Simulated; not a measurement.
# The vacancy V_O in MgO (Fm-3m) at charge +1

Aim: the structure, spin and electronic states of V_O in MgO (Fm-3m) with charge +1. The model is a cell of 216 host atoms with 1 O taken out.

Calculated with an electronic-structure code; plane-wave PAW DFT, PBEsol and PBE0; relaxation and single points of a defect supercell at fixed charge in a uniform background.

## Step 1: Starting point

The cell holds 215 atoms: 108 Mg and 107 O. Its edges and angles: a = 12.606 Å, b = 12.606 Å, c = 12.606 Å, α = 90.0°, β = 90.0°, γ = 90.0°. It derives from MgO (space group Fm-3m). Nearest the centre at fractional (0.500, 0.500, 0.500): Mg107 at 2.10 Å, Mg108 at 2.10 Å, Mg106 at 2.10 Å, Mg115 at 2.10 Å, Mg177 at 2.10 Å, Mg130 at 2.10 Å, O110 at 2.97 Å, O111 at 2.97 Å. The cell carries charge +1.

The host's dielectric constants go in as inputs: 3.23 for the electrons alone, 10.09 with the ions, computed on the host (DFPT, PBEsol).

The cell's shortest repeat is 12.6 Å.

The run is spin-polarised, with the moment locked to 1 μB.

## Step 2: Relaxing the atoms, PBEsol

Each atom starts 0.05 Å or so off its site in a random direction: a symmetric start keeps its symmetry, and would miss off-centre moves and Jahn–Teller distortions. Forces are taken at one point at (¼, ¼, ¼). The cell holds 1 electron fewer than the neutral one, with a uniform background that keeps it neutral on the whole. The electron count is odd, so at least one spin is unpaired; this run locks the moment at 1 μB.

File qp1_M1.relax/input.yaml:

```yaml
crystal:
  lattice:
    - [4.20184348, 0.0, 0.0]
    - [0.0, 4.20184348, 0.0]
    - [0.0, 0.0, 4.20184348]
  atoms:
    - { symbol: Mg, position: [0.0, 0.0, 0.0] }
    - { symbol: Mg, position: [0.0, 0.5, 0.5] }
    - { symbol: Mg, position: [0.5, 0.0, 0.5] }
    - { symbol: Mg, position: [0.5, 0.5, 0.0] }
    - { symbol: O, position: [0.0, 0.0, 0.5] }
    - { symbol: O, position: [0.0, 0.5, 0.0] }
    - { symbol: O, position: [0.5, 0.0, 0.0] }
    - { symbol: O, position: [0.5, 0.5, 0.5] }
  supercell: [3, 3, 3]
  defects: [{ vacancy: 111 }]
total_charge: 1
basis:
  ecutwfc: 420
  xc_grid: 2
hamiltonian:
  xc: pbesol
kpoints:
  mp_grid: { grid: [1, 1, 1], shift: [0.25, 0.25, 0.25] }
magnetization:
  spin_polarized: true
  initial_magnetization: 1
  spin_locking: { lock_magnetization: hard }
scf:
  occupations: { method: fixed }
  max_iter: 100
output:
  forces: true
  charged_corrections:
    epsilon: 3.23
    static_epsilon: 10.09
    defect_position: [0.5, 0.5, 0.5]
relax:
  f_tol: 0.02
  max_steps: 60
  random_displacement: { amplitude: 0.05, seed: 12 }
checkpoint:
  write: "../qp1_M1.relax.run"
  compress: false
  write_wavefunctions: true
  write_every: 100000
```

Command:

```bash
> dft run input.yaml --threads 10 --pin off --max-ram 65945MiB --backend cuda --events-out ev --progress --plain --runs-dir out
```

Numbers of over 12 decimals in the logs are rounded to 6 here.

Log:

```text
[... repeated set-up lines and file paths are left out, and long positions are rounded to six places ...]
Engine: dft, x86_64-unknown-linux-gnu
Pseudopotentials: kind: paw
Pseudopotential: Mg, paw, valence charge 10, recommended cutoff 420 eV (normal), Mg.paw
Pseudopotential: O, paw, valence charge 6, recommended cutoff 420 eV (normal), O.paw
Functional definition: PBEsol
  exchange = pbesol_x
  correlation = pbesol_c
device memory: the entry about to start is reckoned to put 17.9 GiB on a device that reports 78.6 GiB free
GPU FFT provider: cuFFT
GPU libraries: cuBLAS 13.8.2, cuFFT 12.4.0, cuSOLVER 12.3.4
Crystal: 215 atoms, lattice volume = 2003.011 Å³
Basis set: ecut = 420 eV, 39127 PW (Γ), exchange–correlation on 180×180×180 points (8 copies of the dense FFT grid, shifted against one another)
Bands: 1076, of which v1, the nominal top of the filled ones, is band 861 counted from 1 (860 counted from 0)
Symmetry: 1 space group operations
k-points: 1
Non-local potential: Mg, projectors of the file, l = 0: 3, l = 1: 2, l = 2: 1
Non-local potential: O, projectors of the file, l = 0: 2, l = 1: 2, l = 2: 1
PAW form: soft (Blöchl's): semilocal exchange-correlation on the pseudo side does not see the compensation charge
PAW frozen core: Mg, regenerated for the run's functional, and the local potential with it (the file was generated under x = pbe(κ = 0.804, μ = 0.219515), c = pbe(β = 0.066725))
PAW frozen core: O, regenerated for the run's functional, and the local potential with it (the file was generated under x = pbe(κ = 0.804, μ = 0.219515), c = pbe(β = 0.066725))
PAW one-centre angular grid: Mg, 110 points (default); XC on 64 Gauss nodes
PAW one-centre angular grid: O, 110 points (default); XC on 64 Gauss nodes
Initial density: superposition of atomic densities (chi_scale 0.1, normalization cell, long waves kept (reshape's long-wave potential 0.39 eV rms))
Starting moments: Σ|m| = 1 μB on 215 of 215 sites
Initial wavefunctions: pseudopotential atomic-orbital guess
GPU buffer pool allocated for 729000 grid points (all kernels)
GPU transforms: local potential and band sums: pruned to the plane-wave sphere, on 90×90×90
Functional: x = pbesol(κ = 0.804, μ = 0.123457), c = pbesol(β = 0.046)
SCF iter   1: F=—  HF=-266843.436153 eV  |F-HF|=—  |Δ(HF+E_count)|=         —  Δρ=3.71e-2 (↑3.62e-2 ↓3.71e-2)  dr2=5.49e1  dr2_m=6.37e-2  M=1.000 μB ∫|m|=1.057 μB  β_m=0.30  ethr=3.10e-3  ⟨swp⟩=4.0  Hψ=6153  notcnv=0  defer=422
preconditioner: auto → Resta (q_TF=auto, 2.660 Å⁻¹)  ε∞=3.4  [insulator: Δε(μ)=0.608 eV  Ē_g=15.671 eV  n_scr=618 (ndim 8)  ℏωp=24.3 eV  f_vac=0.000  ε∞_Penn≈3.4]
spin=Collinear: Resta preconditioning applied to the charge; magnetization (m = ρ↑ − ρ↓) channel mixes plain (no charge-response kernel on spin).
SCF iter   2: F=—  HF=-266837.015904 eV  |F-HF|=—  |Δ(HF+E_count)|=    6.42e0  Δρ=2.56e-2 (↑2.50e-2 ↓2.56e-2)  dr2=2.82e1  dr2_m=3.68e-2  M=1.000 μB ∫|m|=1.057 μB  β_m=0.62  ethr=3.10e-3  ⟨swp⟩=2.0  Hψ=2305  notcnv=0  defer=422
SCF iter   3: F=—  HF=-266835.754203 eV  |F-HF|=—  |Δ(HF+E_count)|=    1.26e0  Δρ=4.58e-3 (↑4.58e-3 ↓4.58e-3)  dr2=9.60e-1  dr2_m=7.12e-4  M=1.000 μB ∫|m|=1.056 μB  β_m=0.68  ethr=1.64e-3  ⟨swp⟩=2.0  Hψ=3244  notcnv=0  defer=426
SCF iter   4: F=—  HF=-266835.939103 eV  |F-HF|=—  |Δ(HF+E_count)|=   1.85e-1  Δρ=1.49e-3 (↑1.47e-3 ↓1.49e-3)  dr2=1.54e-1  dr2_m=5.58e-5  M=1.000 μB ∫|m|=1.058 μB  β_m=0.68  ethr=5.58e-5  ⟨swp⟩=2.5  Hψ=2876  notcnv=0  defer=426
SCF iter   5: F=—  HF=-266835.945544 eV  |F-HF|=—  |Δ(HF+E_count)|=   6.44e-3  Δρ=3.82e-4 (↑3.82e-4 ↓3.82e-4)  dr2=6.62e-3  dr2_m=1.37e-5  M=1.000 μB ∫|m|=1.052 μB  β_m=0.82  ethr=8.95e-6  ⟨swp⟩=2.5  Hψ=2593  notcnv=0  defer=427
SCF iter   6: F=—  HF=-266835.954368 eV  |F-HF|=—  |Δ(HF+E_count)|=   8.82e-3  Δρ=2.46e-4 (↑2.43e-4 ↓2.46e-4)  dr2=3.35e-3  dr2_m=9.69e-7  M=1.000 μB ∫|m|=1.050 μB  β_m=0.69  ethr=3.85e-7  ⟨swp⟩=2.0  Hψ=2594  notcnv=0  defer=427
SCF iter   7: F=—  HF=-266835.953805 eV  |F-HF|=—  |Δ(HF+E_count)|=   5.64e-4  Δρ=2.85e-5 (↑2.84e-5 ↓2.85e-5)  dr2=3.57e-5  dr2_m=7.71e-8  M=1.000 μB ∫|m|=1.049 μB  β_m=0.84  ethr=1.95e-7  ⟨swp⟩=2.0  Hψ=2593  notcnv=0  defer=427
SCF iter   8: F=-266835.953840 eV  HF=-266835.953840 eV  |F-HF|=1.09e-7  |Δ(HF+E_count)|=   3.52e-5  Δρ=9.54e-6 (↑9.45e-6 ↓9.54e-6)  dr2=4.49e-6  dr2_m=6.63e-9  M=1.000 μB ∫|m|=1.049 μB  ethr=5.81e-10  ⟨swp⟩=3.0  Hψ=5383  notcnv=0
SCF 1 converged in 8 iterations: F = -266835.953840 eV  dr2 = 4.49e-6
  greatest PAW one-centre occupation: 1.000 electrons in one spin orbital (limit 2), on the Mg atom at site 161 (counted from 0), in its partial waves of l = 0
relax step   1: F+E_penalty+E_count = -266835.95383984 eV  Δ(F+E_penalty+E_count) = +0.000e0 eV  max|allowed force component| = 1.905e0 eV/Å  Δτ_max = 0.0000 Å  (8 SCF iters, dr2 threshold 1.00e-5 eV, accepted)
[... the SCF cycles and remarks between the steps are left out from here to the last step ...]
relax step   2: F+E_penalty+E_count = -266838.56362507 eV  Δ(F+E_penalty+E_count) = -2.610e0 eV  max|allowed force component| = 6.471e-1 eV/Å  Δτ_max = 0.1104 Å  (6 SCF iters, dr2 threshold 1.00e-4 eV, accepted)
relax step   3: F+E_penalty+E_count = -266839.79404328 eV  Δ(F+E_penalty+E_count) = -1.230e0 eV  max|allowed force component| = 4.548e-2 eV/Å  Δτ_max = 0.0639 Å  (6 SCF iters, dr2 threshold 2.62e-5 eV, accepted)
SCF iter   1: F=—  HF=-266839.789487 eV  |F-HF|=—  |Δ(HF+E_count)|=         —  Δρ=1.15e-4 (↑1.08e-4 ↓1.15e-4)  dr2=9.12e-4  dr2_m=2.34e-6  M=1.000 μB ∫|m|=1.042 μB  β_m=0.30  ethr=6.33e-7  ⟨swp⟩=5.0  Hψ=4205  notcnv=0  defer=426
SCF iter   2: F=—  HF=-266839.789440 eV  |F-HF|=—  |Δ(HF+E_count)|=   4.71e-5  Δρ=8.16e-5 (↑7.72e-5 ↓8.16e-5)  dr2=4.61e-4  dr2_m=1.21e-6  M=1.000 μB ∫|m|=1.042 μB  β_m=0.65  ethr=5.30e-8  ⟨swp⟩=1.0  Hψ=2296  notcnv=0  defer=424
SCF iter   3: F=—  HF=-266839.789339 eV  |F-HF|=—  |Δ(HF+E_count)|=   1.01e-4  Δρ=1.59e-5 (↑1.51e-5 ↓1.59e-5)  dr2=1.42e-5  dr2_m=1.96e-8  M=1.000 μB ∫|m|=1.042 μB  β_m=0.59  ethr=2.68e-8  ⟨swp⟩=2.0  Hψ=3241  notcnv=0  defer=419
SCF iter   4: F=—  HF=-266839.796053 eV  |F-HF|=—  |Δ(HF+E_count)|=   6.71e-3  Δρ=4.76e-6 (↑4.68e-6 ↓4.76e-6)  dr2=1.13e-6  dr2_m=7.68e-9  M=1.000 μB ∫|m|=1.042 μB  β_m=0.79  ethr=8.28e-10  ⟨swp⟩=2.0  Hψ=3238  notcnv=0  defer=416
SCF iter   5: F=—  HF=-266839.796054 eV  |F-HF|=—  |Δ(HF+E_count)|=   2.40e-7  Δρ=1.41e-6 (↑1.39e-6 ↓1.41e-6)  dr2=1.12e-7  dr2_m=3.69e-10  M=1.000 μB ∫|m|=1.042 μB  β_m=0.73  ethr=6.54e-11  ⟨swp⟩=2.0  Hψ=3457  notcnv=0  defer=416
SCF iter   6: F=-266839.796054 eV  HF=-266839.796054 eV  |F-HF|=8.79e-9  |Δ(HF+E_count)|=   1.78e-8  Δρ=5.20e-7 (↑4.90e-7 ↓5.20e-7)  dr2=1.56e-8  dr2_m=8.08e-11  M=1.000 μB ∫|m|=1.042 μB  ethr=5.81e-12  ⟨swp⟩=3.0  Hψ=5378  notcnv=0
SCF 4 converged in 6 iterations: F = -266839.796054 eV  dr2 = 1.56e-8
relax step   4: F+E_penalty+E_count = -266839.79605366 eV  Δ(F+E_penalty+E_count) = -2.010e-3 eV  max|allowed force component| = 1.245e-3 eV/Å  Δτ_max = 0.0050 Å  (6 SCF iters, accepted)
NSCF: frozen V_eff on 1 k-points
the search or the solves at the SCF's close seem to have found levels that the self-consistency loop had missed (the run counts 1). By its estimate they hold under 1e-12 electrons; where the run keeps them, the occupations were computed again with them
SCF converged after 6 iterations
Stability checked in part: among states of this total moment the steps that led to this state did not find it unstable. No probe was made; neither looks for a lower state of another moment (fixed_total_moment; see scf.lower_state_search)
Magnetization: 1.0000 μB (861.0000 up, 860.0000 down)
Absolute magnetization: 1.0403 μB (∫|ρ↑−ρ↓|, with the PAW one-centre terms)
Spin contamination: 0.0021 ħ² per cell (⟨S²⟩ above its minimum at these occupations)
Per-site moments (μB) at R_I (Å): [(8.109082933107247e-7, 0.866941), (2.1562447424067504e-6, 0.866177), (2.156375217281391e-6, 0.866170), [... 212 left out ...]
Free energy (F): -266839.796054 eV
Harris-Foulkes:  -266839.796054 eV  (|F-HF|=8.79e-9)
Internal energy: -266839.796054 eV  (E = F + TS)
E sigma→0 (E₀):  -266839.796054 eV
Fermi energy:    9.968322 (↑ 9.968322, ↓ 8.019285) eV
--- Per-component energies (eV) ---
  E_band       = -31450.290825
  E_kinetic    = 27371.321127
  E_local      = -173039.756581  (includes V_loc(G=0)·N_el)
  E_nonlocal   = 15476.928578
  E_hartree    = 59840.053459
  E_xc         = -11147.119081
  E_vxc        = -14363.761174  (∫ρ·V_xc dr)
  E_paw        = -46618.991714  (= ΣΔE_a)
  E_vpaw       = -6575.403065  (= ΣTr[D̂ρ^β])
  E_aug_tail   = 0.268722  (compensation charges beyond the density's cutoff)
  E_ewald      = -138732.633494
  E_core_change = 10.132931  (= ΣΔE_core)
  E_smearing   = -0.000000  (= −TS)
  E_closure    = -0.000000  (closes the sum)
  E_deformation_potential = 18.436971  (in the stress; not in F)
  Σ components = -266839.796054   (vs F -266839.796054, Δ=0.00e0)
--- Forces (eV/Å), atoms counted from 1 ---
  atom   1  Mg     0.00017812    -0.00014075     0.00014259
  atom   2  Mg    -0.00013246    -0.00058079    -0.00068825
  [... 103 atoms left out ...]
  atom 106  Mg     0.00077604    -0.00051239    -0.00018819
  atom 107  Mg    -0.00022668     0.00001473    -0.00015292
  atom 108  Mg    -0.00027818    -0.00034900     0.00016409
  atom 109  O      0.00046506     0.00065339     0.00012225
  atom 110  O      0.00043326     0.00000398     0.00020653
  atom 111  O     -0.00033055     0.00038716     0.00029965
  [... 3 atoms left out ...]
  atom 115  Mg     0.00002554    -0.00009224     0.00027494
  [... 14 atoms left out ...]
  atom 130  Mg    -0.00015150    -0.00008736     0.00000223
  [... 3 atoms left out ...]
  atom 134  O     -0.00018721    -0.00032520     0.00036151
  [... 42 atoms left out ...]
  atom 177  Mg    -0.00082432    -0.00002246    -0.00004119
  [... 38 atoms left out ...]
  max |Σ_I F_I| component: 2.87e-4 eV/Å
--- Charged-cell corrections in eV (Makov–Payne, q = +1.000 e, ε = 10.090) ---
  F (periodic)     = -266839.796054  (uncorrected; the corrections below are reported, never added to it)
  E_corr1          = +0.160611  (monopole, q²α_M/2εL)
  F Makov-Payne    = -266839.635443  (F + E_corr1; no measured alignment; for a localised charge, not one spread in a band: unchecked)
  no potential alignment in this run, which stands beside a crystal: run the host's input off dft write-host-input, and read the two finished runs by dft place-levels (neither reads a slab, a wire or a sheet, whose cell leaves a vacuum)
--- Band table (eV) ---
  k-point 0 ↑: bands = ["-64.0639", "-64.0623", "-64.0623", "-64.0621", [... 1068 left out ...] "20.5062", "20.5289", "20.5537", "20.5537"]
  k-point 0 ↓: bands = ["-64.0552", "-64.0537", "-64.0536", "-64.0535", [... 1068 left out ...] "20.5106", "20.5336", "20.5576", "20.5576"]
--- Relaxed structure (4 steps of the walk, 4 accepted, 0 SCFs on fresh bases) ---
  F+E_penalty+E_count = -266839.79605366 eV   max|allowed force component| = 1.245e-3 eV/Å
  atoms:
    - { symbol: Mg, position: [-5.272863800350316e-6, 5.482514328504798e-5, -0.000332] }
    - { symbol: Mg, position: [-1.4914378172067272e-6, 0.166633, 0.166250] }
    [... 103 atoms left out ...]
    - { symbol: Mg, position: [0.325295, 0.500056, 0.499671] }
    - { symbol: Mg, position: [0.499998, 0.325361, 0.499668] }
    - { symbol: Mg, position: [0.499999, 0.500056, 0.324976] }
    - { symbol: O, position: [0.335048, 0.335104, 0.499668] }
    - { symbol: O, position: [0.335048, 0.500054, 0.334724] }
    - { symbol: O, position: [0.500000, 0.335107, 0.334722] }
    [... 3 atoms left out ...]
    - { symbol: Mg, position: [0.499997, 0.500054, 0.674362] }
    [... 14 atoms left out ...]
    - { symbol: Mg, position: [0.499999, 0.674747, 0.499671] }
    [... 3 atoms left out ...]
    - { symbol: O, position: [0.499998, 0.665001, 0.334723] }
    [... 42 atoms left out ...]
    - { symbol: Mg, position: [0.674697, 0.500053, 0.499672] }
    [... 38 atoms left out ...]
```

Run time: 17 s. Hardware: 1 × NVIDIA H100 80GB HBM3 with 10 threads of AMD EPYC 7R13 (Zen 3), shared host; peak memory 6 GiB; 43 s of CPU time.

Step by step:

| step | energy less that of the first step (eV) | largest force component (eV/Å) |
| --- | --- | --- |
| 1 | 0.0000 | 1.9050 |
| 2 | -2.6098 | 0.6471 |
| 3 | -3.8402 | 0.0455 |
| 4 | -3.8422 | 0.0012 |

The atoms that moved most (Å, from the sites as typed, ahead of the random displacement, the mean shift of all atoms taken out):

```
 atom      dx      dy      dz  length
Mg106  -0.101   0.000   0.000   0.101
Mg177   0.101   0.000   0.000   0.101
Mg108   0.000   0.000  -0.101   0.101
Mg130   0.000   0.101   0.000   0.101
Mg107   0.000  -0.101   0.000   0.101
Mg115   0.000   0.000   0.101   0.101
 O118   0.000   0.022  -0.022   0.031
 O117   0.022   0.000  -0.022   0.031
```

The largest force component ends at 0.0012 eV/Å, within the tolerance of 0.02 eV/Å. The energy fell by 3.84 eV, counted from the randomly displaced start.

Neighbours of the ideal centre at the end:

| atom | distance (Å) |
| --- | --- |
| Mg115 | 2.198 |
| Mg107 | 2.201 |
| Mg177 | 2.202 |
| Mg106 | 2.202 |
| Mg130 | 2.203 |
| Mg108 | 2.206 |
| O118 | 2.937 |
| O117 | 2.938 |
| O189 | 2.938 |
| O142 | 2.938 |
| O180 | 2.940 |
| O109 | 2.940 |
| O204 | 2.941 |
| O132 | 2.941 |
| O111 | 2.943 |
| O181 | 2.943 |

(Continued in part 2 of 3.)

[Logs are printed without paths, hosts, clocks, repeated set-up lines and the standing remarks that a program may print on its own settings, such as how far it seeks lower states.]

[Hosts, paths, dates, database ids (printed as entryN), source tags and the programs' standing remarks are cut or masked in the printed files.]

[A defect's name tells the site on which it was built; relaxed atoms can leave that site.]

[For some hosts the program warned that the k-mesh of the response run may be too coarse for force constants and the static dielectric constant; such warnings are not shown here.]
